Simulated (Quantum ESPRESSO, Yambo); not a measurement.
# Quasiparticle gap of Cu2O (Cuprite) in Yambo, part 2 of 3

Wanted: ground state, empty states, screening and self-energy for Cu2O (Cuprite).

Quantum ESPRESSO 7.5 and Yambo 5.3.0; LDA and many-body steps on it, plane waves. Known limits of the many-body steps: not at the basis limit; d shell near the gap, gap tends to lie low; coarse k mesh.

So far. Step 2 (Ground state): The gap is direct, at Γ. Step 3 (Bands along the symmetry lines): The gap is 0.508 eV, as in the run before at this level.

The database entry behind the starting cell differs from later determinations by our own check (0.1 to 0.3 % short, probably kX units), so it need not match the best structure at ambient conditions.

In doubt: a PseudoDojo file used here is known to give poor structures and forces, which bears on pressures, cells, forces and phonons.

**4. Empty states on the mesh, 4×4×4 mesh, 366 bands**

Level of this step: DFT, LDA, plane waves, norm-conserving pseudopotentials (Quantum ESPRESSO).

The sums over transitions need many empty states on a uniform mesh; this step solves for them.

Contents of pw.in:

```
&control
  calculation = 'nscf'
  prefix = 'x'
  outdir = 'o'
  pseudo_dir = 'pseudo'
/
&system
  ibrav = 0
  nat = 6
  ntyp = 2
  ecutwfc = 76.0
  nbnd = 366
  force_symmorphic = .true.
/
&electrons
  conv_thr = 1e-9
  electron_maxstep = 80
  diago_full_acc = .true.
  diago_thr_init = 5e-6
/
ATOMIC_SPECIES
  Cu 63.546 Cu.upf
  O 15.999 O.upf
CELL_PARAMETERS angstrom
  4.2600000000 0.0000000000 0.0000000000
  0.0000000000 4.2600000000 0.0000000000
  0.0000000000 0.0000000000 4.2600000000
ATOMIC_POSITIONS crystal
  Cu 0.2500000000 0.2500000000 0.2500000000
  Cu 0.2500000000 0.7500000000 0.7500000000
  Cu 0.7500000000 0.7500000000 0.2500000000
  Cu 0.7500000000 0.2500000000 0.7500000000
  O 0.0000000000 0.0000000000 0.0000000000
  O 0.5000000000 0.5000000000 0.5000000000
K_POINTS automatic
  4 4 4 0 0 0
```

On the command line:

```bash
$ OMP_NUM_THREADS=1 mpirun -n 8 pw.x -nk 4 -in pw.in > pw.out
```

Output:

```text
[banner, memory and clock lines left out]
Program PWSCF v.7.5 starts

     Atomic positions and unit cell read from directory:
     o/x.save/

     Message from routine setup:
     using ibrav=0 with symmetry is DISCOURAGED, use correct ibrav instead

     bravais-lattice index     =            0
     lattice parameter (alat)  =       8.0502  a.u.
     unit-cell volume          =     521.7055 (a.u.)^3
     number of atoms/cell      =            6
     number of atomic types    =            2
     number of electrons       =        88.00
     number of Kohn-Sham states=          366
     kinetic-energy cutoff     =      76.0000  Ry
     charge density cutoff     =     304.0000  Ry
     Exchange-correlation= SLA  PW   NOGX NOGC
                           (   1   4   0   0   0   0   0)

     celldm(1)=   8.050233  celldm(2)=   0.000000  celldm(3)=   0.000000
     celldm(4)=   0.000000  celldm(5)=   0.000000  celldm(6)=   0.000000

     crystal axes: (cart. coord. in units of alat)
               a(1) = (   1.000000   0.000000   0.000000 )
               a(2) = (   0.000000   1.000000   0.000000 )
               a(3) = (   0.000000   0.000000   1.000000 )

     reciprocal axes: (cart. coord. in units 2 pi/alat)
               b(1) = (  1.000000  0.000000  0.000000 )
               b(2) = (  0.000000  1.000000  0.000000 )
               b(3) = (  0.000000  0.000000  1.000000 )
     Pseudo is Norm-conserving + core correction, Zval = 19.0
     Generated using ONCVPSP code by D. R. Hamann
     Using radial grid of 1456 points,  6 beta functions with:
     Pseudo is Norm-conserving + core correction, Zval =  6.0
     Generated using ONCVPSP code by D. R. Hamann
     Using radial grid of  926 points,  5 beta functions with:
     Cu               19.00    63.54600     Cu( 1.00)
     O                 6.00    15.99900     O ( 1.00)

     24 Sym. Ops. (no inversion) found

   Cartesian axes

     site n.     atom                  positions (alat units)
         1        Cu     tau(   1) = (   0.2500000   0.2500000   0.2500000  )
         2        Cu     tau(   2) = (   0.2500000   0.7500000   0.7500000  )
         3        Cu     tau(   3) = (   0.7500000   0.7500000   0.2500000  )
         4        Cu     tau(   4) = (   0.7500000   0.2500000   0.7500000  )
         5        O      tau(   5) = (   0.0000000   0.0000000   0.0000000  )
         6        O      tau(   6) = (   0.5000000   0.5000000   0.5000000  )

     number of k points=    10
                       cart. coord. in units 2pi/alat
        k(    1) = (   0.0000000   0.0000000   0.0000000), wk =   0.0312500
        k(    2) = (   0.0000000   0.0000000   0.2500000), wk =   0.1875000
        k(    3) = (   0.0000000   0.0000000  -0.5000000), wk =   0.0937500
[...]
k(    9) = (   0.2500000  -0.5000000  -0.5000000), wk =   0.1875000
        k(   10) = (  -0.5000000  -0.5000000  -0.5000000), wk =   0.0312500

     Dense  grid:    46753 G-vectors     FFT dimensions: (  45,  45,  45)

     The potential is recalculated from file :
     o/x.save/charge-density

     Starting wfcs are   48 randomized atomic wfcs +  318 random wfcs

     Band Structure Calculation

     End of band structure calculation

          k = 0.0000 0.0000 0.0000 (  5743 PWs)   bands (ev):

  -100.3338-100.3320-100.3320-100.3320 -58.3728 -58.3587 -58.3587 -58.3587
   -58.0868 -58.0868 -58.0782 -58.0782 -58.0782 -58.0770 -58.0770 -58.0770
    -8.9773  -8.1769   3.5452   3.5452   3.5452   6.0066   6.0220   6.0220
     6.0220   7.9400   7.9400   8.0238   8.0238   8.0238   8.9664   8.9664
[...]
[... 34 further rows ...]
[...]
149.0484 149.8697 150.0966 150.0966 150.0966 150.4192

          k = 0.0000 0.0000 0.2500 (  5814 PWs)   bands (ev):

  -100.3335-100.3324-100.3321-100.3321 -58.3721 -58.3609 -58.3598 -58.3598
[...]
[... 34 further rows ...]
[...]
150.2520 150.3206 150.3206 150.9037 150.9261 151.5644

          k = 0.0000 0.0000-0.5000 (  5846 PWs)   bands (ev):

  -100.3330-100.3330-100.3321-100.3321 -58.3667 -58.3667 -58.3604 -58.3604
[...]
38.2957  38.2957  38.3545  38.3545  38.6197  38.6197  41.9026  41.9026
     [... 34 further rows ...]
   147.5674 147.5674 147.7335 147.7335 148.0315 148.0315 148.9934 148.9934
   149.3288 149.3288 149.9315 149.9315 150.3369 150.3369

          k = 0.0000 0.2500 0.2500 (  5866 PWs)   bands (ev):

     [... further k-points ...]

     highest occupied, lowest unoccupied level (ev):    10.9200   11.4279

     XML data file, pseudopotentials, collected wavefunctions
```

The job ended after 54 s (8 MPI ranks of Arm Neoverse V1, shared host; peak memory 1.2 GiB; 7.2 min of CPU time).

Numbers from this step:

```
gap                                                           : 0.5079 eV
k of the valence top                                          : 0, 0, 0
k of the conduction bottom                                    : 0, 0, 0
least direct gap                                              : 0.5079 eV
k points computed                                             : 10
lowest point of the top converged band, above the valence top : 139.4170 eV
```

On this mesh the gap is 0.508 eV.

**5. Conversion and set-up**

This step: Yambo 5.3.0; conversion and set-up on LDA, plane waves, norm-conserving pseudopotentials.

The states are converted to the many-body program's format and the q mesh is built.

On the command line:

```bash
$ (cd o/x.save; p2y > p2y.log; mv SAVE ../..); yambo > setup.log
```

Output:

```text
 Yambo, version 5.3.0

 [02] CORE Variables Setup
 =========================

  [02.01] Unit cells
  ==================

  Cell kind             :  CUB
  Atoms in the cell     :  Cu  O
  number of Cu atoms    :   4
  number of O  atoms    :  2

  List of atomic masses
  Mass of Cu    :  63.54600
  Mass of O     :  15.99900

  List of atomic coordinates    : [cc]
  Cu1       :  2.012558  2.012558  2.012558  order 1
  Cu2       :  2.012558  6.037675  6.037675  order 2
  Cu3       :  6.037675  6.037675  2.012558  order 3
  Cu4       :  6.037675  2.012558  6.037675  order 4
  O1       :  0.000000  0.000000  0.000000  order 5
  O2       :  4.025117  4.025117  4.025117  order 6

  Alat factors          :  8.050233  8.050233  8.050233 [a.u.]
  Direct lattice volume :  521.7055 [a.u.]
  Direct lattice vectors:  A[ 1 ]  A[ 2 ]  A[ 3 ]
   A[ 1 ]:  1.000000  0.000000  0.000000  [iru]
   8.050233  0.000000  0.000000  [cc]
   A[ 2 ]:  0.000000  1.000000  0.000000  [iru]
   0.000000  8.050233  0.000000  [cc]
   A[ 3 ]:  0.000000  0.000000  1.000000  [iru]
   0.000000  0.000000  8.050233  [cc]

  Recip. lattice volume :  0.475460 [a.u.]
  Recip. lattice vectors:  B[ 1 ]  B[ 2 ]  B[ 3 ]
   B[ 1 ]:  1.000000  0.000000  0.000000  [iku]
   0.780497  0.000000  0.000000  [cc]
   B[ 2 ]:  0.000000  1.000000  0.000000  [iku]
   0.000000  0.780497  0.000000  [cc]
   B[ 3 ]:  0.000000  0.000000  1.000000  [iku]
   0.000000  0.000000  0.780497  [cc]

  [02.02] Symmetries
  ==================

  Inversion symmetry    : yes
  Spatial inversion     : no
  Inversion index       :  25
  K-space Time-reversal : yes
  Magnetic symmetries   : no
  Time-reversal derived K-space symmetries:   25   48
  Group table correct   : yes
  Symmetries units      :  [cc]

   [S  1]:  1.000000  0.000000  0.000000  0.000000  1.000000  0.000000  0.000000  0.000000  1.000000
   [S  2]: -1.000000  0.000000  0.000000  0.000000 -1.000000  0.000000  0.000000  0.000000  1.000000
   [S  3]: -1.000000  0.000000  0.000000  0.000000  1.000000  0.000000  0.000000  0.000000 -1.000000
[...]
[S  9]:  0.000000  1.000000  0.000000  0.000000  0.000000  1.000000  1.000000  0.000000  0.000000
   [S 10]:  0.000000 -1.000000  0.000000  0.000000  0.000000 -1.000000  1.000000  0.000000  0.000000
     [... 36 further rows ...]
   [S*47]:  1.000000 -0.000000 -0.000000 -0.000000 -0.000000 -1.000000 -0.000000  1.000000 -0.000000
   [S*48]:  1.000000 -0.000000 -0.000000 -0.000000 -0.000000  1.000000 -0.000000 -1.000000 -0.000000

  [02.03] Reciprocal space
  ========================

  nG shells         :   418
  nG charge         :   46753
  nG WFs            :   7152
  nC WFs            :   5904
  G-vecs. in first 41 shells:  [ Number ]
     1    7   19   27   33   57   81   93  123
    147   171   179   203   251   257   305   341   365
    389   437   461   485   515   587   619   691   739
[...]
K/Q-points units:
  rlu = crystal or reduced units; cc = cartesian coordinates; iku = interal k-units

  K [ 1]         [rlu]:  0.000000  0.000000  0.000000
         WF components:   5743
  K [ 2]         [rlu]:  0.000000  0.000000  0.250000
         WF components:   5814
  K [ 3]         [rlu]:  0.000000  0.000000 -0.500000
         WF components:   5846
[...]
K [ 8]         [rlu]:  0.250000  0.250000 -0.500000
[...]
K [ 9]         [rlu]:  0.250000 -0.500000 -0.500000
         WF components:   5836
  K [10]         [rlu]: -0.500000 -0.500000 -0.500000
         WF components:   5904

  [02.05] Energies & Occupations
  ==============================

  [X] === General ===
  [X] Electronic Temperature                        :  0.000000  0.000000 [eV K]
  [X] Bosonic    Temperature                        :  0.000000  0.000000 [eV K]
  [X] Finite Temperature mode                       : no
  [X] El. density                                   :  0.11383E+25 [cm-3]
  [X] Fermi Level                                   :  10.91996 [eV]

  [X] === Gaps and Widths ===
  [X] Conduction Band Min                           :  0.507931 [eV]
  [X] Valence Band Max                              :  0.000000 [eV]
  [X] Filled Bands                                  :   44
  [X] Empty Bands                                   :    45   366
  [X] Direct Gap                                    :  0.507931 [eV]
  [X] Direct Gap localized at k                     :  1
  [X] Indirect Gap                                  :  0.507931 [eV]
  [X] Indirect Gap between kpts                     :  1  1
  [X] Last valence band width                       :  0.668997 [eV]
  [X] 1st conduction band width                     :  1.887473 [eV]

  E @ K [ 1]:  [eV]
  -111.2538 -111.2519 -111.2519 -111.2519  -69.2927  -69.2786  -69.2786  -69.2786
  -69.00671 -69.00671 -68.99810 -68.99810 -68.99810 -68.99691 -68.99691 -68.99691
  -19.89721 -19.09681  -7.37476  -7.37476  -7.37476  -4.91333  -4.89795  -4.89795
[...]
occ @ K [ 1]
[...]
E @ K [ 2]:  [eV]
[...]
occ @ K [ 2]
[...]
E @ K [ 3]:  [eV]
[...]
occ @ K [ 3]
[...]
E @ K [ 8]:  [eV]
[...]
occ @ K [ 8]
[...]
E @ K [ 9]:  [eV]
[...]
occ @ K [ 9]
[...]
E @ K [10]:  [eV]
[...]
occ @ K [10]
[...]
0.000000  0.000000  0.000000  0.000000  0.000000  0.000000  0.000000  0.000000
   0.000000  0.000000  0.000000  0.000000  0.000000  0.000000  0.000000  0.000000

 [03] Transferred momenta grid and indexing
 ==========================================

 IBZ Q-points                                      :  10
 BZ  Q-points                                      :   64

 K/Q-points units:
 rlu = crystal or reduced units; cc = cartesian coordinates; iku = interal k-units

 Q [ 1]         [rlu]:  0.000000  0.000000  0.000000
 Q [ 2]         [rlu]:  0.000000  0.000000  0.250000
 Q [ 3]         [rlu]:  0.000000  0.000000 -0.500000
[...]
Q [ 8]         [rlu]:  0.250000  0.250000 -0.500000
 Q [ 9]         [rlu]:  0.250000 -0.500000 -0.500000
 Q [10]         [rlu]: -0.500000 -0.500000 -0.500000

  [03.01] X indexes
  =================

   [03.01.01] Sigma indexes
   ========================

 [06] Game Over & Game summary
```

[end of part 2 of 3]

[Paths, hosts, dates, memory and timing lines, banners, echoed tables and standing remarks are left out of the program output.]

[Logs are printed without paths, hosts, clocks, repeated set-up lines and the standing remarks that a program may print on its own settings, such as how far it seeks lower states.]

[Runs of the session that timed out or met a known fault of the program may be left out.]

[Hosts, paths, dates, database ids (printed as entryN), source tags and the programs' standing remarks are cut or masked in the printed files.]
